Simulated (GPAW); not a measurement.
# How BeTe absorbs and reflects light

Aim: the dielectric function of BeTe, and the optical constants that follow from it. The cell comes from an older database entry, whose edges can differ from later determinations, mostly by under a per cent.

Calculated with GPAW 26.7.0; DFT, PBE, plane-wave PAW (GPAW data sets), scalar-relativistic, RPA, optical limit.

The database entry behind the starting cell differs from later determinations by our own check (an axis about 1.5 % short against later determinations), so it need not match the best structure at ambient conditions.

## Step 1: Set-up

The structure is cubic, space group F-43m (No. 216). The conventional cell has a = 5.540 Å, b = 5.540 Å, c = 5.540 Å, α = 90.00°, β = 90.00°, γ = 90.00°. Te has 4 Be at 2.40 Å nearest. Be has 4 Te at 2.40 Å nearest. Farther neighbours and most contacts between anions are not listed.

As a file:

```xyz
2
Lattice="0.0000 2.7700 2.7700 2.7700 0.0000 2.7700 2.7700 2.7700 0.0000" Properties=species:S:1:pos:R:3 pbc="T T T"
Te    4.1550    4.1550    4.1550
Be    0.0000    0.0000    0.0000
```

## Step 2: Dielectric function, RPA

Local fields let the induced charge screen the field inside the cell, which as a rule lowers ε, most along directions where the density is uneven.

df.py reads:

```python
from gpaw.response.df import DielectricFunction

df = DielectricFunction('full.gpw', frequencies={'type': 'nonlinear', 'domega0': 0.03, 'omega2': 8},
                        ecut=50,
                        eta=0.15,
                        nbands=26,
                        txt='df.txt')
for direction in ['x']:
    df.get_dielectric_function(xc='RPA', direction=direction, filename=f'df_{direction}.csv')
```

Run with:

```sh
OMP_NUM_THREADS=1 python df.py
```

Numbers of over 12 decimals in the logs are rounded to 6 here.

The program printed:

```text
Using integrator: PointIntegrator
NonLinearFrequencyDescriptor(from 0.000 to 45.181 eV, 452 points)
Nonperiodic BCs:  [False False False]
Using integrator: PointIntegrator
NonLinearFrequencyDescriptor(from 0.000 to 45.181 eV, 452 points)
Nonperiodic BCs:  [False False False]

Calculating chi0 body with:
    Ground state adapter containing:
    Number of spins: 1
    Number of kpoints: 1331
    Number of irreducible kpoints: 56
    Number of completely occupied states: 4
    Number of partially occupied states: 4

    Linear response parametrization:
    q_c: [0.0, 0.0, 0.0]
    Number of frequency points: 452
    Planewave cutoff: 50.0
    Number of bands: 26
    Number of planewaves: 27
    Broadening (eta): 0.15

Integrating chi0 body.

Symmetries of q_c:
    Direct symmetries (Uq -> q): 24
    Indirect symmetries (TUq -> q): 24
In total 48 allowed symmetries.

56 groups of equivalent kpoints. 95.792637% reduction.

Integral kind: spectral function

Calculating chi0 optical extensions with:
    Ground state adapter containing:
    Number of spins: 1
    Number of kpoints: 1331
    Number of irreducible kpoints: 56
    Number of completely occupied states: 4
    Number of partially occupied states: 4

    Linear response parametrization:
    Number of frequency points: 452
    Planewave cutoff: 50.0
    Number of bands: 26
    Number of planewaves: 27
    Broadening (eta): 0.15
Integrating chi0 head and wings.

Symmetries of q_c:
    Direct symmetries (Uq -> q): 24
    Indirect symmetries (TUq -> q): 24
In total 48 allowed symmetries.

56 groups of equivalent kpoints. 95.792637% reduction.

Integral kind: spectral function wings
```

It took 4.8 s on 1 thread of Arm Neoverse V1, shared host; peak memory 0.18 GiB.

This step gave:

| Quantity | Value |
| --- | --- |
| electronic dielectric constant ε∞, mean over x, y and z (by symmetry where fewer were run) | 7.032 |
| main peak of Im epsilon, first axis | 5.071 eV |

The Im ε, E ∥ x has structure finer than the step of the table below, so its rows give means over 0.25 eV, whole bins alone (the curve runs from 0 to 14.0 eV). Peaks (eV: height): 5.077: 21.3, 5.867: 17.5.

Values under the direct gap are tails of Lorentzian lines. Table of Im ε, E ∥ x by photon energy; means over each step:

```
photon energy (eV)  Im ε, E ∥ x
              0.25       0.0153
              0.50       0.0311
              0.75       0.0479
              1.00       0.0663
              1.25       0.0869
              1.50        0.111
              1.75        0.140
              2.00        0.176
              2.25        0.222
              2.50        0.284
              2.75        0.375
              3.00        0.519
              3.25        0.797
              3.50         1.54
              3.75         3.41
              4.00         6.03
              4.25         8.05
              4.50         9.66
              4.75         13.6
              5.00         19.7
              5.25         17.2
              5.50         13.5
              5.75         15.6
              6.00         15.6
              6.25         11.7
              6.50         9.13
              6.75         6.37
              7.00         4.52
              7.25         3.98
              7.50         3.99
              7.75         5.24
              8.00         4.71
              8.25         4.12
              8.50         3.61
              8.75         2.54
              9.00         2.09
              9.25         1.83
              9.50         1.84
              9.75         2.00
             10.00         2.07
             10.25         1.67
             10.50         1.56
             10.75         1.62
             11.00         1.36
             11.25         1.38
             11.50         1.21
             11.75         1.09
             12.00         1.00
             12.25        0.897
             12.50        0.801
             12.75        0.815
             13.00        0.798
             13.25        0.804
             13.50        0.846
             13.75        0.726
```

Table of Re ε, E ∥ x by photon energy:

photon energy (eV), Re ε, E ∥ x and a bar from the least value:
```
      0.0        7.0 ###################
      0.5        7.1 ###################
      1.0        7.2 ####################
      1.5        7.5 ####################
      2.0        8.0 #####################
      2.5        8.7 ######################
      3.0       10.0 ########################
      3.5       12.5 ###########################
      4.0       14.2 ##############################
      4.5       13.8 #############################
      5.0       10.3 ########################
      5.5        1.3 ###########
      6.0       -4.0 ###
      6.5       -5.9 
      7.0       -4.4 ##
      7.5       -1.9 ######
      8.0       -3.3 ####
      8.5       -3.5 ####
      9.0       -2.6 #####
      9.5       -1.7 ######
     10.0       -1.7 ######
     10.5       -1.3 #######
     11.0       -1.3 #######
     11.5       -1.2 #######
     12.0       -1.0 #######
     12.5       -0.7 ########
     13.0       -0.6 ########
     13.5       -0.5 ########
```

The reflectivity at normal incidence, E ∥ x by photon energy; read off at these points:

```csv
photon energy (eV),"reflectivity at normal incidence, E ∥ x (%)"
0.000,20.5
0.250,20.5
0.500,20.6
0.750,20.8
1.000,21.0
1.250,21.3
1.500,21.7
1.750,22.2
2.000,22.8
2.250,23.6
2.500,24.5
2.750,25.6
3.000,27.0
3.250,28.9
3.500,31.4
3.750,34.4
4.000,36.3
4.250,37.6
4.500,38.9
4.750,43.1
5.000,49.0
5.125,51.4
5.250,49.6
5.500,44.9
5.750,47.1
6.000,55.4
6.250,56.6
6.500,58.1
6.750,61.5
7.000,58.2
7.250,50.3
7.500,41.4
7.750,39.9
8.000,50.8
8.250,46.9
8.500,55.0
8.704,58.3
8.750,57.4
9.000,56.8
9.250,50.3
9.500,46.6
9.750,39.5
10.000,44.8
10.250,47.6
10.306,47.7
10.500,42.2
10.750,43.1
11.000,45.2
11.250,41.8
11.500,45.4
11.750,44.8
12.000,44.0
12.250,45.5
12.500,42.9
12.750,39.4
13.000,36.6
13.250,34.5
13.500,33.6
13.750,39.7
```

Refractive index n and extinction k against photon energy:

```csv
photon energy (eV),n,k
0.0,2.65,0
0.5,2.66,0.00584
1.0,2.69,0.0123
1.5,2.74,0.0202
2.0,2.83,0.0310
2.5,2.96,0.0479
3.0,3.16,0.0813
3.5,3.54,0.211
4.0,3.85,0.801
4.5,3.91,1.22
5.0,4.07,2.49
5.5,2.69,2.43
6.0,2.47,3.18
6.5,1.58,2.90
7.0,0.969,2.32
7.5,1.10,1.76
8.0,1.10,2.13
8.5,0.874,2.06
9.0,0.603,1.74
9.5,0.636,1.44
10.0,0.705,1.48
10.5,0.607,1.27
11.0,0.535,1.24
11.5,0.503,1.19
12.0,0.463,1.08
12.5,0.413,0.947
13.0,0.459,0.874
13.5,0.499,0.872
```

The Im ε, E ∥ x has structure finer than the step of the table below, so its rows give means over 0.5 eV, whole bins alone (the curve runs from 0 to 14.0 eV). Peaks (eV: height): without local fields 5.03: 26.1, 5.82: 20.5; with local fields 5.08: 21.3, 5.87: 17.5.

Values under the direct gap are tails of Lorentzian lines. Table of Im ε, E ∥ x by photon energy; means over each step:

| photon energy (eV) | without local fields | with local fields |
| --- | --- | --- |
| 0.5 | 0.0376 | 0.0312 |
| 1.0 | 0.0803 | 0.0665 |
| 1.5 | 0.135 | 0.112 |
| 2.0 | 0.215 | 0.177 |
| 2.5 | 0.352 | 0.288 |
| 3.0 | 0.662 | 0.534 |
| 3.5 | 2.13 | 1.69 |
| 4.0 | 7.51 | 5.93 |
| 4.5 | 13.1 | 9.98 |
| 5.0 | 22.8 | 18.3 |
| 5.5 | 17.1 | 14.3 |
| 6.0 | 16.3 | 15.1 |
| 6.5 | 8.79 | 9.09 |
| 7.0 | 4.79 | 4.69 |
| 7.5 | 4.82 | 4.21 |
| 8.0 | 4.64 | 4.75 |
| 8.5 | 3.13 | 3.53 |
| 9.0 | 1.97 | 2.09 |
| 9.5 | 1.88 | 1.86 |
| 10.0 | 1.89 | 2.00 |
| 10.5 | 1.53 | 1.59 |
| 11.0 | 1.33 | 1.42 |
| 11.5 | 1.10 | 1.23 |
| 12.0 | 0.907 | 1.00 |
| 12.5 | 0.780 | 0.821 |
| 13.0 | 0.764 | 0.798 |
| 13.5 | 0.753 | 0.818 |

Optical constants at common wavelengths, from n + ik = √ε:

```csv
wavelength (nm),n,k,R (%),1/α
1064,2.71,0.015,21.2,5.8 µm
800,2.75,0.021,21.8,3.0 µm
633,2.82,0.030,22.7,1.7 µm
532,2.91,0.041,23.8,1.0 µm
405,3.19,0.088,27.4,366 nm
365,3.44,0.160,30.3,182 nm
308,3.85,0.831,36.4,29 nm
```

Below the direct gap, k and the depth come from the tails of the Lorentzian lines, not from transitions.

Rows near the edge hang on the gap, which this functional as a rule makes too small, and phonon-assisted absorption is left out.

## Step 3: Outcome

* electronic dielectric constant ε∞, mean over x, y and z (by symmetry where fewer were run) (RPA): 7.03
* main peak of Im epsilon, first axis: 5.07 eV

At this level (PBE, RPA) BeTe has ε∞ = 7.03 and n = 2.68 at 1550 nm, and Im ε peaks at 5.1 eV. Local fields change the static value along x from 7.92 to 7.03 (-11 %). Distinct maxima of Im ε, read by a parabola through the highest points, lie at 5.07 eV (21), 5.87 eV (17) and 7.83 eV (5.7). Excitons and phonon-assisted transitions are missing; PBE gaps are as a rule too small, which pulls the onset down and ε∞ up. Spin-orbit coupling is left out although heavy atoms are present. The sum runs over mesh points, so small or evenly spaced maxima can still be ripples of the mesh.

[Machine, clock and banner lines and Python warnings are left out of the logs.]

[Logs are printed without paths, hosts, clocks, repeated set-up lines and the standing remarks that a program may print on its own settings, such as how far it seeks lower states.]

[Hosts, paths, dates, database ids (printed as entryN), source tags and the programs' standing remarks are cut or masked in the printed files.]
